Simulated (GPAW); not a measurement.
Records of electronic-structure calculations.

SnS: G0W0 with GPAW, start to end. The cell holds 4 atoms: 2 Sn and 2 S. Its edges and angles: a = 3.987 Å, b = 4.334 Å, c = 13.900 Å, α = 90.0°, β = 90.0°, γ = 90.0°. It derives from SnS. Vacuum lies along c. The calculation used DFT, PBE, plane waves, PAW (and 1 further level or step) in GPAW 26.7.0, with cutoff 450 eV, GPAW PAW setups 1.2.1 data release, 6×4×1 k-mesh, nbands 263 in one of its runs. The PBE gap is 1.52 eV, indirect and the G0W0 gap on the mesh is 2.45 eV. The G0W0 gap over the zone (rigid shift) is 2.33 eV. The GW settings are 6×4×1 mesh, 117 bands, screening to 36 eV, full frequency, Hilbert transform. The known limits are not at the basis limit; no spin-orbit coupling. It took 4 runs, 9 min in all on 8 MPI ranks of Arm Neoverse V1, shared host (the runs of this entry). G0W0 moves the gap on the mesh from 1.64 eV to 2.45 eV (+0.81 eV), with Z of 0.74 and 0.77 at the edges. The mesh misses the band edges by 0.12 eV in all; a rigid shift gives 2.33 eV for the zone.  Limits: no spin-orbit coupling. Only 1 of the mesh's irreducible points was corrected, so a valley elsewhere could overtake. Bands and cutoff are finite, so the gap is not at the basis limit. The miss can reach some tenths of an eV and take either sign; the mesh is an error of its own. Mesh or cutoff lie under what a gap needs, so these runs test behaviour and cost; their gaps are not to be quoted.

[Runs of the session that timed out or met a known fault of the program may be left out.]

[Hosts, paths, dates, database ids (printed as entryN), source tags and the programs' standing remarks are cut or masked in the printed files.]
